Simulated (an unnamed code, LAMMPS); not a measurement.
## Al in place of Hf at several sites of amorphous 84HfO2-16La2O3 (mol %) (83 atoms)

Aim: make Al in place of Hf at several sites of amorphous 84HfO2-16La2O3 (mol %) (83 atoms), relax each, and compare their energies.

Calculated with the unnamed code; Kohn-Sham DFT, PBE, PAW (set soft_2), plane waves.

### Step 1. Starting point

The cell holds 83 atoms: 21 Hf, 8 La and 54 O. Cell: a = 10.753 Å, b = 10.753 Å, c = 10.753 Å, α = 90.0°, β = 90.0°, γ = 90.0°. 83 atoms (21 Zr, 8 Nd, 54 O) placed at random at 5.25 g/cm³, melted at 5000 K for 10 ps at fixed volume with the Morse and Coulomb pair potential with partial charges (Pedone, Malavasi, Menziani, Cormack and Segre, J. Phys. Chem. B 110, 11780 (2006)). Quenched from 5000 K to 300 K at 50 K/ps and fixed volume, held 5 ps, then minimised at fixed cell. Then Zr was replaced by Hf, Nd was replaced by La (the potential has no terms for the new elements, so the cell is a start for a DFT relaxation).

Limits known from the start: The quench rate of 50 K/ps far exceeds what a furnace or splat quench reaches, so expect more defects and frozen-in strain than in a real sample. The starting topology of bonds comes from the classical model, and needn't be the one that DFT or experiment would give. The Brillouin zone is sampled at Γ only, in a cell whose shortest periodic width is 11 Å. No spin–orbit coupling is included, so levels derived from the heavy atoms are approximate.

### Step 2. Single point at the start

A single point comes first, to see the forces before anything moves.

Input file input.yaml:

```yaml
crystal:
  lattice:
    - [10.7526, 0.0, 0.0]
    - [0.0, 10.7526, 0.0]
    - [0.0, 0.0, 10.7526]
  atoms:
    - { symbol: Hf, position: [0.66908, 0.86554, 0.62074] }
    - { symbol: Hf, position: [0.73669, 0.65444, 0.25346] }
    - { symbol: Hf, position: [0.93043, 0.80693, 0.43131] }
    - { symbol: Hf, position: [0.15184, 0.34872, 0.40388] }
    - { symbol: Hf, position: [0.07556, 0.161, 0.91434] }
    - { symbol: Hf, position: [0.87216, 0.94344, 0.08722] }
    - { symbol: Hf, position: [0.97498, 0.76805, 0.8085] }
    - { symbol: Hf, position: [0.94747, 0.35611, 0.18489] }
    - { symbol: Hf, position: [0.24132, 0.90868, 0.00245] }
    - { symbol: Hf, position: [0.26355, 0.3175, 0.72439] }
    - { symbol: Hf, position: [0.44864, 0.89692, 0.32601] }
    - { symbol: Hf, position: [0.174, 0.02756, 0.2787] }
    - { symbol: Hf, position: [0.87676, 0.10452, 0.4298] }
    - { symbol: Hf, position: [0.67038, 0.14962, 0.20572] }
    - { symbol: Hf, position: [0.0286, 0.47001, 0.85892] }
    - { symbol: Hf, position: [0.62735, 0.40086, 0.03229] }
    - { symbol: Hf, position: [0.71321, 0.67437, 0.88199] }
    - { symbol: Hf, position: [0.13439, 0.60709, 0.54929] }
    - { symbol: Hf, position: [0.56726, 0.37024, 0.73256] }
    - { symbol: Hf, position: [0.47033, 0.6629, 0.13756] }
    - { symbol: Hf, position: [0.8048, 0.17082, 0.7759] }
    - { symbol: La, position: [0.23295, 0.95186, 0.65194] }
    - { symbol: La, position: [0.10529, 0.64097, 0.1671] }
    - { symbol: La, position: [0.52917, 0.05462, 0.89866] }
    - { symbol: La, position: [0.79715, 0.43176, 0.4862] }
    - { symbol: La, position: [0.45232, 0.61502, 0.48012] }
    - { symbol: La, position: [0.46306, 0.22721, 0.45291] }
    - { symbol: La, position: [0.29726, 0.30843, 0.09781] }
    - { symbol: La, position: [0.38148, 0.67233, 0.82284] }
    - { symbol: O, position: [0.18179, 0.34178, 0.90468] }
    - { symbol: O, position: [0.26297, 0.26774, 0.53826] }
    - { symbol: O, position: [0.545, 0.73319, 0.96909] }
    - { symbol: O, position: [0.98182, 0.48487, 0.04379] }
    - { symbol: O, position: [0.76792, 0.30184, 0.12676] }
    - { symbol: O, position: [0.98862, 0.24957, 0.35562] }
    - { symbol: O, position: [0.29599, 0.72625, 0.05171] }
    - { symbol: O, position: [0.73738, 0.3164, 0.66222] }
    - { symbol: O, position: [0.59165, 0.79328, 0.22911] }
    - { symbol: O, position: [0.3659, 0.91115, 0.85044] }
    - { symbol: O, position: [0.94681, 0.29302, 0.84055] }
    - { symbol: O, position: [0.24768, 0.10347, 0.99316] }
    - { symbol: O, position: [0.44656, 0.48507, 0.06094] }
    - { symbol: O, position: [0.88219, 0.58949, 0.80719] }
    - { symbol: O, position: [0.01616, 0.75579, 0.61226] }
    - { symbol: O, position: [0.08109, 0.69915, 0.38031] }
    - { symbol: O, position: [0.5402, 0.41708, 0.54455] }
    - { symbol: O, position: [0.11116, 0.64764, 0.87765] }
    - { symbol: O, position: [0.01607, 0.4638, 0.4882] }
    - { symbol: O, position: [0.85053, 0.49703, 0.27894] }
    - { symbol: O, position: [0.79794, 0.8137, 0.75001] }
    - { symbol: O, position: [0.26582, 0.50102, 0.45245] }
    - { symbol: O, position: [0.0802, 0.93433, 0.12484] }
    - { symbol: O, position: [0.43889, 0.22254, 0.72883] }
    - { symbol: O, position: [0.86451, 0.78557, 0.97486] }
    - { symbol: O, position: [0.03978, 0.21181, 0.09668] }
    - { symbol: O, position: [0.32584, 0.95034, 0.17892] }
    - { symbol: O, position: [0.56967, 0.55768, 0.28541] }
    - { symbol: O, position: [0.13844, 0.46928, 0.69584] }
    - { symbol: O, position: [0.83903, 0.05801, 0.24154] }
    - { symbol: O, position: [0.39468, 0.4585, 0.76218] }
    - { symbol: O, position: [0.90653, 0.12586, 0.6174] }
    - { symbol: O, position: [0.27907, 0.71468, 0.62455] }
    - { symbol: O, position: [0.7938, 0.93377, 0.48756] }
    - { symbol: O, position: [0.5261, 0.84569, 0.49529] }
    - { symbol: O, position: [0.58554, 0.71178, 0.71259] }
    - { symbol: O, position: [0.52581, 0.25149, 0.11953] }
    - { symbol: O, position: [0.64716, 0.25575, 0.88412] }
    - { symbol: O, position: [0.37097, 0.7203, 0.29842] }
    - { symbol: O, position: [0.13313, 0.42895, 0.22886] }
    - { symbol: O, position: [0.87343, 0.79387, 0.23757] }
    - { symbol: O, position: [0.7015, 0.58126, 0.0747] }
    - { symbol: O, position: [0.53485, 0.06905, 0.31903] }
    - { symbol: O, position: [0.63449, 0.49569, 0.86009] }
    - { symbol: O, position: [0.72406, 0.22436, 0.38576] }
    - { symbol: O, position: [0.24681, 0.20779, 0.29322] }
    - { symbol: O, position: [0.10682, 0.9031, 0.85736] }
    - { symbol: O, position: [0.29448, 0.97502, 0.42721] }
    - { symbol: O, position: [0.17102, 0.14606, 0.74682] }
    - { symbol: O, position: [0.68335, 0.01907, 0.05998] }
    - { symbol: O, position: [0.78013, 0.67952, 0.44644] }
    - { symbol: O, position: [0.90382, 0.06175, 0.9201] }
    - { symbol: O, position: [0.02918, 0.97765, 0.39932] }
    - { symbol: O, position: [0.66306, 0.03412, 0.72429] }
kpoints:
  mp_grid: { grid: [1, 1, 1] }
hamiltonian:
  xc: pbe
scf:
  occupations: { method: fermi_dirac, width: 0.025 }
output:
  forces: true
```

The run is started by

```console
> dft run input.yaml --threads 4 --pin off --max-ram 8192MiB --backend cpu --events-out ev --progress --plain --runs-dir out
```

Numbers of over 12 decimals in the logs are rounded to 6 here.

The log of the run:

```text
[...]
Pseudopotentials: kind: paw
Pseudopotential: Hf, paw, valence charge 26, recommended cutoff 420 eV (normal), Hf.paw
Pseudopotential: La, paw, valence charge 11, recommended cutoff 420 eV (normal), La.paw
Pseudopotential: O, paw, valence charge 6, recommended cutoff 420 eV (normal), O.paw
[... 5 lines on functional and potentials left out ...]
Crystal: 83 atoms, lattice volume = 1243.198 Å³
Basis set: ecut = 420 eV, 24207 PW (Γ), exchange–correlation on 144×144×144 points (8 copies of the dense FFT grid, shifted against one another)
Bands: 562, of which v1, the nominal top of the filled ones, is band 479 counted from 1 (478 counted from 0)
Symmetry: 1 space group operations
Space group: P1 (ITA 1), of the structure as read, at distance tolerance 1.1e-4 Å
k-points: 1
[... 7 lines on functional and potentials left out ...]
Initial density: superposition of atomic densities (neutral atoms: chi_scale 0, normalization atom), corrected by the library's trained network
Initial wavefunctions: pseudopotential atomic-orbital guess
[...]
SCF iter   1: F=—  HF=-410931.611318 eV  |F-HF|=—  |Δ(HF+E_count)|=         —  Δρ=3.72e-3  dr2=2.43e-1  ethr=1.77e-3  ⟨swp⟩=4.0  Hψ=1770  notcnv=0  defer=24
preconditioner: auto → Resta (q_TF=auto, 2.612 Å⁻¹)  ε∞=5.2  [insulator: Δε(μ)=2.913 eV  Ē_g=15.641 eV  σ=0.025 eV  W_gap=1.00  n_scr=364 (ndim 8)  ℏωp=31.9 eV  f_vac=0.115  D(μ)=0.00/eV (n_scr^D=0)  ε∞_Penn≈5.2]
SCF iter   2: F=—  HF=-410931.590072 eV  |F-HF|=—  |Δ(HF+E_count)|=   2.12e-2  Δρ=1.95e-3  dr2=5.54e-2  ethr=2.53e-5  ⟨swp⟩=3.0  Hψ=1111  notcnv=0  defer=78
SCF iter   3: F=—  HF=-410931.589212 eV  |F-HF|=—  |Δ(HF+E_count)|=   8.60e-4  Δρ=9.03e-4  dr2=1.62e-2  ethr=5.79e-6  ⟨swp⟩=5.0  Hψ=954  notcnv=0  defer=71
automatic band count: iteration 3 solves 555 bands in place of 562: the levels show a gap, and the empty bands left out lie too high to hold charge; the band table lists the bands solved (type scf.n_extra_bands for more)
SCF iter   4: F=—  HF=-410931.588533 eV  |F-HF|=—  |Δ(HF+E_count)|=   6.79e-4  Δρ=2.94e-4  dr2=1.53e-3  ethr=1.70e-6  ⟨swp⟩=2.0  Hψ=826  notcnv=0  defer=71
SCF iter   5: F=—  HF=-410931.589091 eV  |F-HF|=—  |Δ(HF+E_count)|=   5.58e-4  Δρ=1.89e-4  dr2=4.65e-4  ethr=1.60e-7  ⟨swp⟩=4.0  Hψ=972  notcnv=0  defer=71
[...]
SCF iter  10: F=—  HF=-410931.591893 eV  |F-HF|=—  |Δ(HF+E_count)|=   7.02e-7  Δρ=4.70e-6  dr2=2.76e-7  ethr=6.54e-11  ⟨swp⟩=2.0  Hψ=963  notcnv=0  defer=71
SCF iter  11: F=-410931.591894 eV  HF=-410931.591894 eV  |F-HF|=2.33e-9  |Δ(HF+E_count)|=   1.75e-8  Δρ=1.92e-6  dr2=5.11e-8  ethr=1.04e-11  ⟨swp⟩=3.0  Hψ=2476  notcnv=0
SCF 1 converged in 11 iterations: F = -410931.591894 eV  dr2 = 5.11e-8
[...]
SCF converged after 11 iterations
Free energy (F): -410931.591894 eV
Harris-Foulkes:  -410931.591894 eV  (|F-HF|=2.33e-9)
Internal energy: -410931.591894 eV  (E = F + TS)
E sigma→0 (E₀):  -410931.591894 eV
Fermi energy:    11.791525 eV
--- Per-component energies (eV) ---
[...]
Σ components = -410931.591894   (vs F -410931.591894, Δ=0.00e0)
--- Forces (eV/Å), atoms counted from 1 ---
  atom   1  Hf     0.63918626     0.21683329     0.56006968
  atom   2  Hf    -0.46385073    -0.29959887     0.21822713
  atom   3  Hf    -0.48056807    -0.99444566    -0.25445489
  atom   4  Hf    -0.78874100     0.66924677     0.80617509
[...]
atom  83  O     -0.59400382    -0.68602778     0.07684644
  max |Σ_I F_I| component: 5.38e-5 eV/Å
```

The job ended after 9 s (4 threads of AMD EPYC 9B45 (Zen 5), shared host; peak memory 2.1 GiB; 34 s of CPU time).

In the SCF lines HF is the Harris–Foulkes energy and dr2 the Hartree energy of the density residual, in eV; the loop may stop once dr2 is under the threshold and the program's other checks hold. Hψ counts applications of the Hamiltonian.

The r.m.s. force at the start is 0.39 eV/Å.

### Step 3. Relaxation

The atoms are relaxed in the fixed cell, aiming at the force tolerance of the input.

Input file input.yaml:

```yaml
crystal:
  lattice:
    - [10.7526, 0.0, 0.0]
    - [0.0, 10.7526, 0.0]
    - [0.0, 0.0, 10.7526]
  atoms:
    [... the 83 atom lines of step 2 ...]
kpoints:
  mp_grid: { grid: [1, 1, 1] }
hamiltonian:
  xc: pbe
scf:
  occupations: { method: fermi_dirac, width: 0.025 }
output:
  forces: true
relax:
  f_tol: 0.05
  max_steps: 150
```

The log of the run:

```text
[...]
Crystal: 83 atoms, lattice volume = 1243.198 Å³
Basis set: ecut = 420 eV, 24207 PW (Γ), exchange–correlation on 144×144×144 points (8 copies of the dense FFT grid, shifted against one another)
Bands: 575, of which v1, the nominal top of the filled ones, is band 479 counted from 1 (478 counted from 0)
Symmetry: 1 space group operations
[...]
k-points: 1
[...]
SCF iter   1: F=—  HF=-410931.610617 eV  |F-HF|=—  |Δ(HF+E_count)|=         —  Δρ=3.71e-3  dr2=2.42e-1  ethr=1.77e-3  ⟨swp⟩=4.0  Hψ=1769  notcnv=0  defer=24
[...]
SCF iter   7: F=-410931.591883 eV  HF=-410931.591881 eV  |F-HF|=2.14e-6  |Δ(HF+E_count)|=   6.87e-5  Δρ=3.41e-5  dr2=1.83e-5  ethr=6.52e-9  ⟨swp⟩=4.0  Hψ=1828  notcnv=0
SCF 1 converged in 7 iterations: F = -410931.591883 eV  dr2 = 1.83e-5
[...]
relax step   1: F+E_penalty+E_count = -410931.59188274 eV  Δ(F+E_penalty+E_count) = +0.000e0 eV  max|allowed force component| = 1.601e0 eV/Å  Δτ_max = 0.0000 Å  (7 SCF iters, dr2 threshold 6.25e-5 eV, accepted)
[...]
relax step   2: F+E_penalty+E_count = -410932.60082139 eV  Δ(F+E_penalty+E_count) = -1.009e0 eV  max|allowed force component| = 1.218e0 eV/Å  Δτ_max = 0.1985 Å  (7 SCF iters, dr2 threshold 1.00e-4 eV, accepted)
[...]
relax step   3: F+E_penalty+E_count = -410933.15526462 eV  Δ(F+E_penalty+E_count) = -5.544e-1 eV  max|allowed force component| = 5.881e-1 eV/Å  Δτ_max = 0.0724 Å  (6 SCF iters, dr2 threshold 9.27e-5 eV, accepted)
relax step   4: F+E_penalty+E_count = -410933.64124422 eV  Δ(F+E_penalty+E_count) = -4.860e-1 eV  max|allowed force component| = 2.249e-1 eV/Å  Δτ_max = 0.2000 Å  (7 SCF iters, dr2 threshold 8.07e-5 eV, accepted)
relax step   5: F+E_penalty+E_count = -410933.70655853 eV  Δ(F+E_penalty+E_count) = -6.531e-2 eV  max|allowed force component| = 2.032e-1 eV/Å  Δτ_max = 0.0425 Å  (7 SCF iters, dr2 threshold 7.40e-6 eV, accepted)
relax step   6: F+E_penalty+E_count = -410933.76366207 eV  Δ(F+E_penalty+E_count) = -5.710e-2 eV  max|allowed force component| = 1.180e-1 eV/Å  Δτ_max = 0.0860 Å  (7 SCF iters, dr2 threshold 6.04e-6 eV, accepted)
relax step   7: F+E_penalty+E_count = -410933.77371143 eV  Δ(F+E_penalty+E_count) = -1.005e-2 eV  max|allowed force component| = 4.971e-2 eV/Å  Δτ_max = 0.0423 Å  (7 SCF iters, dr2 threshold 4.70e-6 eV, accepted)
[...]
relax step   8: F+E_penalty+E_count = -410933.77371151 eV  Δ(F+E_penalty+E_count) = -8.882e-8 eV  max|allowed force component| = 4.972e-2 eV/Å  Δτ_max = 0.0000 Å  (3 SCF iters, accepted)
SCF converged after 3 iterations
Free energy (F): -410933.773712 eV
[...]
Internal energy: -410933.773712 eV  (E = F + TS)
E sigma→0 (E₀):  -410933.773712 eV
Fermi energy:    11.812461 eV
[...]
--- Forces (eV/Å), atoms counted from 1 ---
  atom   1  Hf     0.01308254    -0.01678381     0.01866744
  atom   2  Hf    -0.00882577     0.01728695    -0.02716235
  atom   3  Hf    -0.01505101    -0.03066029    -0.01212505
  atom   4  Hf     0.01110366     0.01383835    -0.00615367
  atom   5  Hf    -0.01248607     0.00328243    -0.00090420
  atom   6  Hf     0.00000120    -0.01092199    -0.02845750
  atom   7  Hf    -0.00341003     0.00109440     0.02572499
  atom   8  Hf     0.00193498     0.02525411    -0.04972443
  atom   9  Hf    -0.00657140    -0.04311963    -0.01344901
  atom  10  Hf    -0.00062932     0.01234914     0.01437693
  atom  11  Hf     0.01612887    -0.02861944     0.00666324
  atom  12  Hf    -0.00119819     0.00108734     0.00906684
  atom  13  Hf    -0.01320760    -0.01508569     0.00518176
  atom  14  Hf     0.00631310     0.00396602    -0.02786484
[...]
atom  82  O      0.01216076    -0.00536411    -0.00440150
  atom  83  O     -0.00067806     0.00272884     0.00347334
  max |Σ_I F_I| component: 1.13e-4 eV/Å
--- Relaxed structure (8 steps of the walk, 8 accepted, 0 SCFs on fresh bases) ---
  F+E_penalty+E_count = -410933.77371151 eV   max|allowed force component| = 4.972e-2 eV/Å
  atoms:
    - { symbol: Hf, position: [0.668837, 0.869635, 0.628640] }
    - { symbol: Hf, position: [0.742448, 0.649767, 0.251631] }
    - { symbol: Hf, position: [0.927882, 0.798999, 0.431520] }
    - { symbol: Hf, position: [0.141379, 0.361983, 0.408473] }
[...]
- { symbol: O, position: [0.652449, 0.027443, 0.727350] }
```

It took 45 s on 4 threads; peak memory 2.1 GiB; 2.8 min of CPU time.

The relaxation converged after 8 steps, 2.18 eV below its start, with a largest force component of 0.050 eV/Å.

(Continued in part 2 of 6.)

[Logs are printed without paths, hosts, clocks, repeated set-up lines and the standing remarks that a program may print on its own settings, such as how far it seeks lower states.]

[Hosts, paths, dates, database ids (printed as entryN), source tags and the programs' standing remarks are cut or masked in the printed files.]
